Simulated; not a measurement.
**Charge state 0 of H_i (bond centre, by F) in KAsF6 (R-3)**

Aim: the structure, spin and electronic states of H_i (bond centre, by F) in KAsF6 (R-3) with charge 0. The model is a cell of 64 host atoms with 1 H put in.

Calculated with an electronic-structure code; plane-wave PAW DFT, PBEsol and LDA; relaxation and single points of a defect supercell.

### Step 1. Set-up

The cell holds 65 atoms: 8 K, 8 As, 48 F and 1 H. Its edges and angles: a = 9.871 Å, b = 9.871 Å, c = 9.871 Å, α = 98.2°, β = 98.2°, γ = 98.2°. It derives from KAsF6 (space group R-3). Nearest the centre at fractional (0.442, 0.431, 0.520): H65 at 0.00 Å, F14 at 0.86 Å, As58 at 0.89 Å, F23 at 1.94 Å, F32 at 1.96 Å, F37 at 1.96 Å, F43 at 1.99 Å, F52 at 2.64 Å.

Known beforehand: the electronic dielectric constant, (1.98, 1.98, 2.03), and the static one, (8.00, 8.00, 5.61), from a response run on this crystal (DFPT, PBEsol) at that run's own cell.

The cell's shortest repeat is 9.9 Å.

The total moment is held at 1 μB.

### Step 2. Relaxation, PBEsol

Each atom starts 0.05 Å or so off its site in a random direction. Forces are taken at one point at (¼, ¼, ¼). The electron count is odd, so at least one spin is unpaired; this run locks the moment at 1 μB.

Input file q0_M1.relax/input.yaml:

```yaml
crystal:
  lattice:
    - [7.45954646, 4.30677116, 4.82164647]
    - [-7.45954646, 4.30677116, 4.82164647]
    - [0.0, -8.61354232, 4.82164647]
  atoms:
    - { symbol: K, position: [0.25, 0.25, 0.25] }
    - { symbol: As, position: [0.0, 0.0, 0.0] }
    - { symbol: F, position: [0.13879414, 0.46220658, 0.11197573] }
    - { symbol: F, position: [0.11197573, 0.13879414, 0.46220658] }
    - { symbol: F, position: [0.03779342, 0.38802427, 0.36120586] }
    - { symbol: F, position: [0.38802427, 0.36120586, 0.03779342] }
    - { symbol: F, position: [0.36120586, 0.03779342, 0.38802427] }
    - { symbol: F, position: [0.46220658, 0.11197573, 0.13879414] }
    - { symbol: K, position: [0.25, 0.25, 0.75] }
    - { symbol: As, position: [0.0, 0.0, 0.5] }
    - { symbol: F, position: [0.13879414, 0.46220658, 0.61197573] }
    - { symbol: F, position: [0.11197573, 0.13879414, 0.96220658] }
    - { symbol: F, position: [0.03779342, 0.38802427, 0.86120586] }
    - { symbol: F, position: [0.38802427, 0.36120586, 0.53779342] }
    - { symbol: F, position: [0.36120586, 0.03779342, 0.88802427] }
    - { symbol: F, position: [0.46220658, 0.11197573, 0.63879414] }
    - { symbol: K, position: [0.25, 0.75, 0.25] }
    - { symbol: As, position: [0.0, 0.5, 0.0] }
    - { symbol: F, position: [0.13879414, 0.96220658, 0.11197573] }
    - { symbol: F, position: [0.11197573, 0.63879414, 0.46220658] }
    - { symbol: F, position: [0.03779342, 0.88802427, 0.36120586] }
    - { symbol: F, position: [0.38802427, 0.86120586, 0.03779342] }
    - { symbol: F, position: [0.36120586, 0.53779342, 0.38802427] }
    - { symbol: F, position: [0.46220658, 0.61197573, 0.13879414] }
    - { symbol: K, position: [0.25, 0.75, 0.75] }
    - { symbol: As, position: [0.0, 0.5, 0.5] }
    - { symbol: F, position: [0.13879414, 0.96220658, 0.61197573] }
    - { symbol: F, position: [0.11197573, 0.63879414, 0.96220658] }
    - { symbol: F, position: [0.03779342, 0.88802427, 0.86120586] }
    - { symbol: F, position: [0.38802427, 0.86120586, 0.53779342] }
    - { symbol: F, position: [0.36120586, 0.53779342, 0.88802427] }
    - { symbol: F, position: [0.46220658, 0.61197573, 0.63879414] }
    - { symbol: K, position: [0.75, 0.25, 0.25] }
    - { symbol: As, position: [0.5, 0.0, 0.0] }
    - { symbol: F, position: [0.63879414, 0.46220658, 0.11197573] }
    - { symbol: F, position: [0.61197573, 0.13879414, 0.46220658] }
    - { symbol: F, position: [0.53779342, 0.38802427, 0.36120586] }
    - { symbol: F, position: [0.88802427, 0.36120586, 0.03779342] }
    - { symbol: F, position: [0.86120586, 0.03779342, 0.38802427] }
    - { symbol: F, position: [0.96220658, 0.11197573, 0.13879414] }
    - { symbol: K, position: [0.75, 0.25, 0.75] }
    - { symbol: As, position: [0.5, 0.0, 0.5] }
    - { symbol: F, position: [0.63879414, 0.46220658, 0.61197573] }
    - { symbol: F, position: [0.61197573, 0.13879414, 0.96220658] }
    - { symbol: F, position: [0.53779342, 0.38802427, 0.86120586] }
    - { symbol: F, position: [0.88802427, 0.36120586, 0.53779342] }
    - { symbol: F, position: [0.86120586, 0.03779342, 0.88802427] }
    - { symbol: F, position: [0.96220658, 0.11197573, 0.63879414] }
    - { symbol: K, position: [0.75, 0.75, 0.25] }
    - { symbol: As, position: [0.5, 0.5, 0.0] }
    - { symbol: F, position: [0.63879414, 0.96220658, 0.11197573] }
    - { symbol: F, position: [0.61197573, 0.63879414, 0.46220658] }
    - { symbol: F, position: [0.53779342, 0.88802427, 0.36120586] }
    - { symbol: F, position: [0.88802427, 0.86120586, 0.03779342] }
    - { symbol: F, position: [0.86120586, 0.53779342, 0.38802427] }
    - { symbol: F, position: [0.96220658, 0.61197573, 0.13879414] }
    - { symbol: K, position: [0.75, 0.75, 0.75] }
    - { symbol: As, position: [0.5, 0.5, 0.5] }
    - { symbol: F, position: [0.63879414, 0.96220658, 0.61197573] }
    - { symbol: F, position: [0.61197573, 0.63879414, 0.96220658] }
    - { symbol: F, position: [0.53779342, 0.88802427, 0.86120586] }
    - { symbol: F, position: [0.88802427, 0.86120586, 0.53779342] }
    - { symbol: F, position: [0.86120586, 0.53779342, 0.88802427] }
    - { symbol: F, position: [0.96220658, 0.61197573, 0.63879414] }
    - { symbol: H, position: [0.442025, 0.430776, 0.519555] }
  host:
    repeats: [2, 2, 2]
    atoms:
      - { symbol: K, position: [0.5, 0.5, 0.5] }
      - { symbol: As, position: [0.0, 0.0, 0.0] }
      # ... 6 more atoms of the perfect host
basis:
  ecutwfc: 420
  xc_grid: 2
hamiltonian:
  xc: pbesol
kpoints:
  mp_grid: { grid: [1, 1, 1], shift: [0.25, 0.25, 0.25] }
magnetization:
  spin_polarized: true
  initial_magnetization: 1
  spin_locking: { lock_magnetization: hard }
scf:
  occupations: { method: fixed }
  max_iter: 100
output:
  forces: true
  charged_corrections:
    epsilon: [1.98, 1.98, 2.03]
    static_epsilon: [8.0, 8.0, 5.61]
    defect_position: [0.442025, 0.430776, 0.519555]
relax:
  f_tol: 0.02
  max_steps: 80
  random_displacement: { amplitude: 0.05, seed: 1427 }
checkpoint:
  write: "../q0_M1.relax.run"
  compress: false
  write_wavefunctions: true
  write_every: 100000
```

The run is started by

```
dft run input.yaml --threads 4 --pin off --max-ram 7536MiB --backend cpu --events-out ev --progress --plain --runs-dir out
```

Numbers of over 12 decimals in the logs are rounded to 6 here.

Log:

```text
[... repeated set-up lines and file paths are left out, and long positions are rounded to six places ...]
Engine: dft, aarch64-unknown-linux-gnu
Pseudopotentials: kind: paw
Pseudopotential: K, paw, valence charge 9, recommended cutoff 420 eV (normal), K.paw
Pseudopotential: As, paw, valence charge 15, recommended cutoff 420 eV (normal), As.paw
Pseudopotential: F, paw, valence charge 7, recommended cutoff 420 eV (normal), F.paw
Pseudopotential: H, paw, valence charge 1, recommended cutoff 420 eV (normal), H.paw
Functional definition: PBEsol
  exchange = pbesol_x
  correlation = pbesol_c
Crystal: 65 atoms, lattice volume = 929.417 Å³
Basis set: ecut = 420 eV, 18215 PW (Γ), exchange–correlation on 144×144×144 points (8 copies of the dense FFT grid, shifted against one another)
Bands: 330, of which v1, the nominal top of the filled ones, is band 265 counted from 1 (264 counted from 0)
Symmetry: 1 space group operations
k-points: 1
Non-local potential: K, projectors of the file, l = 0: 3, l = 1: 2, l = 2: 2
Non-local potential: As, projectors of the file, l = 0: 2, l = 1: 2, l = 2: 3, l = 3: 1
Non-local potential: F, projectors of the file, l = 0: 2, l = 1: 2, l = 2: 1
Non-local potential: H, projectors of the file, l = 0: 2, l = 1: 1
PAW form: soft (Blöchl's): semilocal exchange-correlation on the pseudo side does not see the compensation charge
PAW frozen core: K, regenerated for the run's functional, and the local potential with it (the file was generated under x = pbe(κ = 0.804, μ = 0.219515), c = pbe(β = 0.066725))
PAW frozen core: As, regenerated for the run's functional, and the local potential with it (the file was generated under x = pbe(κ = 0.804, μ = 0.219515), c = pbe(β = 0.066725))
PAW frozen core: F, regenerated for the run's functional, and the local potential with it (the file was generated under x = pbe(κ = 0.804, μ = 0.219515), c = pbe(β = 0.066725))
PAW one-centre angular grid: K, 110 points (default); XC on 64 Gauss nodes
PAW one-centre angular grid: As, 590 points (default); XC on 64 Gauss nodes
PAW one-centre angular grid: F, 110 points (default); XC on 64 Gauss nodes
PAW one-centre angular grid: H, 110 points (default); XC on 64 Gauss nodes
Initial density: superposition of atomic densities (chi_scale 0.1, normalization cell, long waves kept (reshape's long-wave potential 0.06 eV rms))
Starting moments: Σ|m| = 1 μB on 65 of 65 sites
Initial wavefunctions: pseudopotential atomic-orbital guess
Functional: x = pbesol(κ = 0.804, μ = 0.123457), c = pbesol(β = 0.046)
SCF iter   1: F=—  HF=-89103.846079 eV  |F-HF|=—  |Δ(HF+E_count)|=         —  Δρ=4.89e-2 (↑4.83e-2 ↓4.89e-2)  dr2=6.50e1  dr2_m=3.88e-1  M=1.000 μB ∫|m|=1.096 μB  β_m=0.30  ethr=3.10e-3  ⟨swp⟩=4.0  Hψ=2148  notcnv=0  defer=118
preconditioner: auto → Resta (q_TF=auto, 2.484 Å⁻¹)  ε∞=3.4  [insulator: Δε(μ)=1.728 eV  Ē_g=16.315 eV  n_scr=230 (ndim 8)  ℏωp=25.3 eV  f_vac=0.114  ε∞_Penn≈3.4]
spin=Collinear: Resta preconditioning applied to the charge; magnetization (m = ρ↑ − ρ↓) channel mixes plain (no charge-response kernel on spin).
SCF iter   2: F=—  HF=-89087.241701 eV  |F-HF|=—  |Δ(HF+E_count)|=    1.66e1  Δρ=2.96e-2 (↑2.91e-2 ↓2.96e-2)  dr2=2.70e1  dr2_m=1.98e-1  M=1.000 μB ∫|m|=1.086 μB  β_m=0.52  ethr=3.10e-3  ⟨swp⟩=3.0  Hψ=1255  notcnv=0  defer=124
SCF iter   3: F=—  HF=-89074.858439 eV  |F-HF|=—  |Δ(HF+E_count)|=    1.24e1  Δρ=8.49e-3 (↑8.32e-3 ↓8.49e-3)  dr2=3.46e0  dr2_m=1.06e-2  M=1.000 μB ∫|m|=1.077 μB  β_m=0.60  ethr=3.10e-3  ⟨swp⟩=2.5  Hψ=1095  notcnv=0  defer=119
SCF iter   4: F=—  HF=-89073.259824 eV  |F-HF|=—  |Δ(HF+E_count)|=    1.60e0  Δρ=3.01e-3 (↑3.01e-3 ↓2.98e-3)  dr2=4.43e-1  dr2_m=3.47e-4  M=1.000 μB ∫|m|=1.079 μB  β_m=0.80  ethr=6.54e-4  ⟨swp⟩=2.5  Hψ=1162  notcnv=0  defer=125
SCF iter   5: F=—  HF=-89073.176661 eV  |F-HF|=—  |Δ(HF+E_count)|=   8.32e-2  Δρ=1.43e-3 (↑1.43e-3 ↓1.41e-3)  dr2=5.14e-2  dr2_m=1.89e-4  M=1.000 μB ∫|m|=1.080 μB  β_m=0.75  ethr=8.37e-5  ⟨swp⟩=3.0  Hψ=1112  notcnv=0  defer=127
SCF iter   6: F=—  HF=-89073.171553 eV  |F-HF|=—  |Δ(HF+E_count)|=   5.11e-3  Δρ=5.91e-4 (↑5.82e-4 ↓5.91e-4)  dr2=8.67e-3  dr2_m=7.43e-6  M=1.000 μB ∫|m|=1.080 μB  β_m=0.77  ethr=9.71e-6  ⟨swp⟩=3.0  Hψ=1164  notcnv=0  defer=127
SCF iter   7: F=—  HF=-89073.174500 eV  |F-HF|=—  |Δ(HF+E_count)|=   2.95e-3  Δρ=1.94e-4 (↑1.94e-4 ↓1.91e-4)  dr2=9.72e-4  dr2_m=2.80e-6  M=1.000 μB ∫|m|=1.080 μB  β_m=0.68  ethr=1.64e-6  ⟨swp⟩=2.0  Hψ=1055  notcnv=0  defer=127
SCF iter   8: F=—  HF=-89073.174695 eV  |F-HF|=—  |Δ(HF+E_count)|=   1.96e-4  Δρ=5.19e-5 (↑5.17e-5 ↓5.19e-5)  dr2=8.55e-5  dr2_m=3.03e-7  M=1.000 μB ∫|m|=1.080 μB  β_m=0.77  ethr=1.84e-7  ⟨swp⟩=2.0  Hψ=1075  notcnv=0  defer=127
SCF iter   9: F=—  HF=-89073.174828 eV  |F-HF|=—  |Δ(HF+E_count)|=   1.33e-4  Δρ=2.55e-5 (↑2.55e-5 ↓2.55e-5)  dr2=1.65e-5  dr2_m=5.25e-8  M=1.000 μB ∫|m|=1.080 μB  β_m=0.74  ethr=1.62e-8  ⟨swp⟩=2.0  Hψ=993  notcnv=0  defer=127
SCF iter  10: F=-89073.174839 eV  HF=-89073.174839 eV  |F-HF|=1.54e-7  |Δ(HF+E_count)|=   1.07e-5  Δρ=1.21e-5 (↑1.21e-5 ↓1.21e-5)  dr2=3.55e-6  dr2_m=1.54e-9  M=1.000 μB ∫|m|=1.080 μB  ethr=1.89e-9  ⟨swp⟩=4.0  Hψ=1952  notcnv=0
SCF 1 converged in 10 iterations: F = -89073.174839 eV  dr2 = 3.55e-6
  greatest PAW one-centre occupation: 1.000 electrons in one spin orbital (limit 2), on the As atom at site 57 (counted from 0), in its partial waves of l = 2
relax step   1: F+E_penalty+E_count = -89073.17483912 eV  Δ(F+E_penalty+E_count) = +0.000e0 eV  max|allowed force component| = 4.639e1 eV/Å  Δτ_max = 0.0000 Å  (10 SCF iters, dr2 threshold 1.00e-5 eV, accepted)
[... the SCF cycles and remarks between the steps are left out from here to the last step ...]
relax step   2: F+E_penalty+E_count = -89084.15214135 eV  Δ(F+E_penalty+E_count) = -1.098e1 eV  max|allowed force component| = 1.887e1 eV/Å  Δτ_max = 0.1968 Å  (6 SCF iters, dr2 threshold 1.00e-4 eV, accepted)
relax step   3: F+E_penalty+E_count = -89088.61115754 eV  Δ(F+E_penalty+E_count) = -4.459e0 eV  max|allowed force component| = 6.277e0 eV/Å  Δτ_max = 0.1938 Å  (6 SCF iters, dr2 threshold 1.00e-4 eV, accepted)
relax step   4: F+E_penalty+E_count = -89090.18064171 eV  Δ(F+E_penalty+E_count) = -1.569e0 eV  max|allowed force component| = 2.589e0 eV/Å  Δτ_max = 0.1993 Å  (6 SCF iters, dr2 threshold 1.00e-4 eV, accepted)
relax step   5: F+E_penalty+E_count = -89090.74611649 eV  Δ(F+E_penalty+E_count) = -5.655e-1 eV  max|allowed force component| = 1.902e0 eV/Å  Δτ_max = 0.1984 Å  (6 SCF iters, dr2 threshold 1.00e-4 eV, accepted)
[...]
relax step  14: F+E_penalty+E_count = -89091.39331783 eV  Δ(F+E_penalty+E_count) = -6.683e-2 eV  max|allowed force component| = 4.169e-1 eV/Å  Δτ_max = 0.1951 Å  (6 SCF iters, dr2 threshold 1.00e-4 eV, accepted)
relax step  15: F+E_penalty+E_count = -89091.42123931 eV  Δ(F+E_penalty+E_count) = -2.792e-2 eV  max|allowed force component| = 2.073e-1 eV/Å  Δτ_max = 0.1925 Å  (6 SCF iters, dr2 threshold 3.56e-5 eV, accepted)
relax step  16: F+E_penalty+E_count = -89091.45736162 eV  Δ(F+E_penalty+E_count) = -3.612e-2 eV  max|allowed force component| = 1.467e-1 eV/Å  Δτ_max = 0.1946 Å  (7 SCF iters, dr2 threshold 8.79e-6 eV, accepted)
relax step  17: F+E_penalty+E_count = -89091.46823650 eV  Δ(F+E_penalty+E_count) = -1.087e-2 eV  max|allowed force component| = 2.254e-1 eV/Å  Δτ_max = 0.0925 Å  (7 SCF iters, dr2 threshold 5.32e-6 eV, accepted)
relax step  18: F+E_penalty+E_count = -89091.47164422 eV  Δ(F+E_penalty+E_count) = -3.408e-3 eV  max|allowed force component| = 3.079e-1 eV/Å  Δτ_max = 0.0589 Å  (5 SCF iters, dr2 threshold 2.54e-5 eV, accepted)
relax step  19: F+E_penalty+E_count = -89091.47543021 eV  Δ(F+E_penalty+E_count) = -3.786e-3 eV  max|allowed force component| = 8.380e-2 eV/Å  Δτ_max = 0.0258 Å  (4 SCF iters, dr2 threshold 9.48e-5 eV, accepted)
relax step  20: F+E_penalty+E_count = -89091.44736250 eV  Δ(F+E_penalty+E_count) = +2.807e-2 eV  max|allowed force component| = 4.176e-1 eV/Å  Δτ_max = 0.0434 Å  (8 SCF iters, dr2 threshold 5.20e-7 eV, rejected (line search))
relax step  21: F+E_penalty+E_count = -89091.47683800 eV  Δ(F+E_penalty+E_count) = -1.408e-3 eV  max|allowed force component| = 2.279e-2 eV/Å  Δτ_max = 0.0211 Å  (9 SCF iters, accepted)
relax step  22: F+E_penalty+E_count = -89091.47721675 eV  Δ(F+E_penalty+E_count) = -3.787e-4 eV  max|allowed force component| = 3.532e-2 eV/Å  Δτ_max = 0.0206 Å  (7 SCF iters, accepted)
SCF iter   1: F=—  HF=-89091.477411 eV  |F-HF|=—  |Δ(HF+E_count)|=         —  Δρ=5.80e-4 (↑5.52e-4 ↓5.80e-4)  dr2=3.10e-3  dr2_m=5.95e-5  M=1.000 μB ∫|m|=1.091 μB  β_m=0.30  ethr=4.25e-6  ⟨swp⟩=5.0  Hψ=1351  notcnv=0  defer=127
SCF iter   2: F=—  HF=-89091.476918 eV  |F-HF|=—  |Δ(HF+E_count)|=   4.93e-4  Δρ=3.94e-4 (↑3.74e-4 ↓3.94e-4)  dr2=1.32e-3  dr2_m=3.04e-5  M=1.000 μB ∫|m|=1.091 μB  β_m=0.57  ethr=5.87e-7  ⟨swp⟩=2.0  Hψ=790  notcnv=0  defer=116
SCF iter   3: F=—  HF=-89091.476686 eV  |F-HF|=—  |Δ(HF+E_count)|=   2.32e-4  Δρ=5.48e-5 (↑5.23e-5 ↓5.48e-5)  dr2=3.29e-5  dr2_m=7.40e-7  M=1.000 μB ∫|m|=1.091 μB  β_m=0.59  ethr=2.49e-7  ⟨swp⟩=2.0  Hψ=1074  notcnv=0  defer=116
SCF iter   4: F=—  HF=-89091.477377 eV  |F-HF|=—  |Δ(HF+E_count)|=   6.91e-4  Δρ=1.88e-5 (↑1.82e-5 ↓1.88e-5)  dr2=6.28e-6  dr2_m=7.08e-8  M=1.000 μB ∫|m|=1.091 μB  β_m=0.67  ethr=6.22e-9  ⟨swp⟩=2.0  Hψ=1073  notcnv=0  defer=116
SCF iter   5: F=—  HF=-89091.477379 eV  |F-HF|=—  |Δ(HF+E_count)|=   1.31e-6  Δρ=7.66e-6 (↑7.63e-6 ↓7.66e-6)  dr2=1.60e-6  dr2_m=1.83e-9  M=1.000 μB ∫|m|=1.091 μB  β_m=0.65  ethr=1.19e-9  ⟨swp⟩=3.0  Hψ=981  notcnv=0  defer=116
SCF iter   6: F=—  HF=-89091.477378 eV  |F-HF|=—  |Δ(HF+E_count)|=   1.16e-7  Δρ=2.71e-6 (↑2.53e-6 ↓2.71e-6)  dr2=1.81e-7  dr2_m=7.53e-10  M=1.000 μB ∫|m|=1.091 μB  β_m=0.71  ethr=3.02e-10  ⟨swp⟩=2.0  Hψ=960  notcnv=0  defer=116
SCF iter   7: F=-89091.477378 eV  HF=-89091.477379 eV  |F-HF|=2.71e-8  |Δ(HF+E_count)|=   3.03e-8  Δρ=1.63e-6 (↑1.55e-6 ↓1.63e-6)  dr2=6.62e-8  dr2_m=1.80e-10  M=1.000 μB ∫|m|=1.091 μB  ethr=1.89e-11  ⟨swp⟩=4.0  Hψ=1996  notcnv=0
SCF 23 converged in 7 iterations: F = -89091.477378 eV  dr2 = 6.62e-8
relax step  23: F+E_penalty+E_count = -89091.47737848 eV  Δ(F+E_penalty+E_count) = -1.617e-4 eV  max|allowed force component| = 1.700e-2 eV/Å  Δτ_max = 0.0079 Å  (7 SCF iters, accepted)
NSCF: frozen V_eff on 1 k-points
the band table was solved once a step of the walk had ended and its energy, with any forces and stress, was formed, with the checks that follow a solve (2740 applications of the Hamiltonian). They found nothing against the state; [...]
SCF converged after 7 iterations
Stability checked in part: among states of this total moment the steps that led to this state did not find it unstable. No probe was made; neither looks for a lower state of another moment (fixed_total_moment; see scf.lower_state_search)
Magnetization: 1.0000 μB (265.0000 up, 264.0000 down)
Absolute magnetization: 1.0624 μB (∫|ρ↑−ρ↓|, with the PAW one-centre terms)
Spin contamination: 0.0012 ħ² per cell (⟨S²⟩ above its minimum at these occupations)
Per-site moments (μB) at R_I (Å): [(4.895251976121779e-5, 1.160582), (9.475818886300482e-6, 0.720555), (0.000250389, 0.722407), [... 62 left out ...]
Free energy (F): -89091.477378 eV
Harris-Foulkes:  -89091.477379 eV  (|F-HF|=2.71e-8)
Internal energy: -89091.477378 eV  (E = F + TS)
E sigma→0 (E₀):  -89091.477378 eV
Fermi energy:    3.760299 (↑ 3.760299, ↓ 0.785828) eV
--- Per-component energies (eV) ---
  E_band       = -5963.066324
  E_kinetic    = 12758.626044
  E_local      = -58618.750806  (includes V_loc(G=0)·N_el)
  E_nonlocal   = -1631.137070
  E_hartree    = 24990.003027
  E_xc         = -5451.820921
  E_vxc        = -6788.226197  (∫ρ·V_xc dr)
  E_paw        = -29805.889993  (= ΣΔE_a)
  E_vpaw       = -1663.682674  (= ΣTr[D̂ρ^β])
  E_aug_tail   = 0.096412  (compensation charges beyond the density's cutoff)
  E_ewald      = -31343.235829
  E_core_change = 10.631757  (= ΣΔE_core)
  E_smearing   = -0.000000  (= −TS)
  E_closure    = 0.000000  (closes the sum)
  Σ components = -89091.477378   (vs F -89091.477378, Δ=0.00e0)
--- Forces (eV/Å), atoms counted from 1 ---
  atom   1  K      0.00133256    -0.00125800     0.00050525
  atom   2  As    -0.00057639     0.00174517    -0.00421013
  [... 8 atoms left out ...]
  atom  11  F      0.00225403    -0.00174373     0.00064865
  [... 2 atoms left out ...]
  atom  14  F      0.00082110    -0.00307998     0.00400607
  [... 8 atoms left out ...]
  atom  23  F      0.00097061     0.00101761     0.00041875
  [... 8 atoms left out ...]
  atom  32  F      0.00442456     0.00252470    -0.00363390
  [... 4 atoms left out ...]
  atom  37  F     -0.00258484     0.00157212     0.00170332
  [... 5 atoms left out ...]
  atom  43  F     -0.00678698     0.00328016    -0.00568253
  [... 8 atoms left out ...]
  atom  52  F      0.00110986    -0.00202336    -0.00128423
  [... 5 atoms left out ...]
  atom  58  As     0.00352607    -0.00438838     0.00811193
  [... 6 atoms left out ...]
  atom  65  H      0.00162885     0.00437873     0.00236965
  max |Σ_I F_I| component: 4.26e-5 eV/Å
--- Band table (eV) ---
  k-point 0 ↑: bands = ["-34.8847", "-34.8686", "-34.7325", "-34.7307", [... 322 left out ...] "13.4490", "13.4670", "13.4787", "13.4967"]
  k-point 0 ↓: bands = ["-34.8846", "-34.8685", "-34.7325", "-34.7306", [... 322 left out ...] "13.4524", "13.4781", "13.4863", "13.5046"]
--- Relaxed structure (23 steps of the walk, 22 accepted, 0 SCFs on fresh bases) ---
  F+E_penalty+E_count = -89091.47737848 eV   max|allowed force component| = 1.700e-2 eV/Å
  atoms:
    - { symbol: K, position: [0.251928, 0.256964, 0.250683] }
    - { symbol: As, position: [-0.003917, 0.000330, 0.005844] }
    [... 8 atoms left out ...]
    - { symbol: F, position: [0.144776, 0.461488, 0.604127] }
    [... 2 atoms left out ...]
    - { symbol: F, position: [0.389581, 0.349005, 0.628877] }
    [... 8 atoms left out ...]
    - { symbol: F, position: [0.349264, 0.537741, 0.377829] }
    [... 8 atoms left out ...]
    - { symbol: F, position: [0.482862, 0.644282, 0.632367] }
    [... 4 atoms left out ...]
    - { symbol: F, position: [0.531123, 0.376794, 0.348067] }
    [... 5 atoms left out ...]
    - { symbol: F, position: [0.661287, 0.481332, 0.604034] }
    [... 8 atoms left out ...]
    - { symbol: F, position: [0.612335, 0.642869, 0.426597] }
    [... 5 atoms left out ...]
    - { symbol: As, position: [0.508943, 0.514047, 0.488125] }
    [... 6 atoms left out ...]
    - { symbol: H, position: [0.460102, 0.377935, 0.711644] }
```

The job ended after 17 min (4 threads of Arm Neoverse N1, shared host; peak memory 3.4 GiB; 68 min of CPU time).

(Continued in part 2 of 2.)

[Logs are printed without paths, hosts, clocks, repeated set-up lines and the standing remarks that a program may print on its own settings, such as how far it seeks lower states.]

[Hosts, paths, dates, database ids (printed as entryN), source tags and the programs' standing remarks are cut or masked in the printed files.]

[A defect's name tells the site on which it was built; relaxed atoms can leave that site.]

[For some hosts the program warned that the k-mesh of the response run may be too coarse for force constants and the static dielectric constant; such warnings are not shown here.]
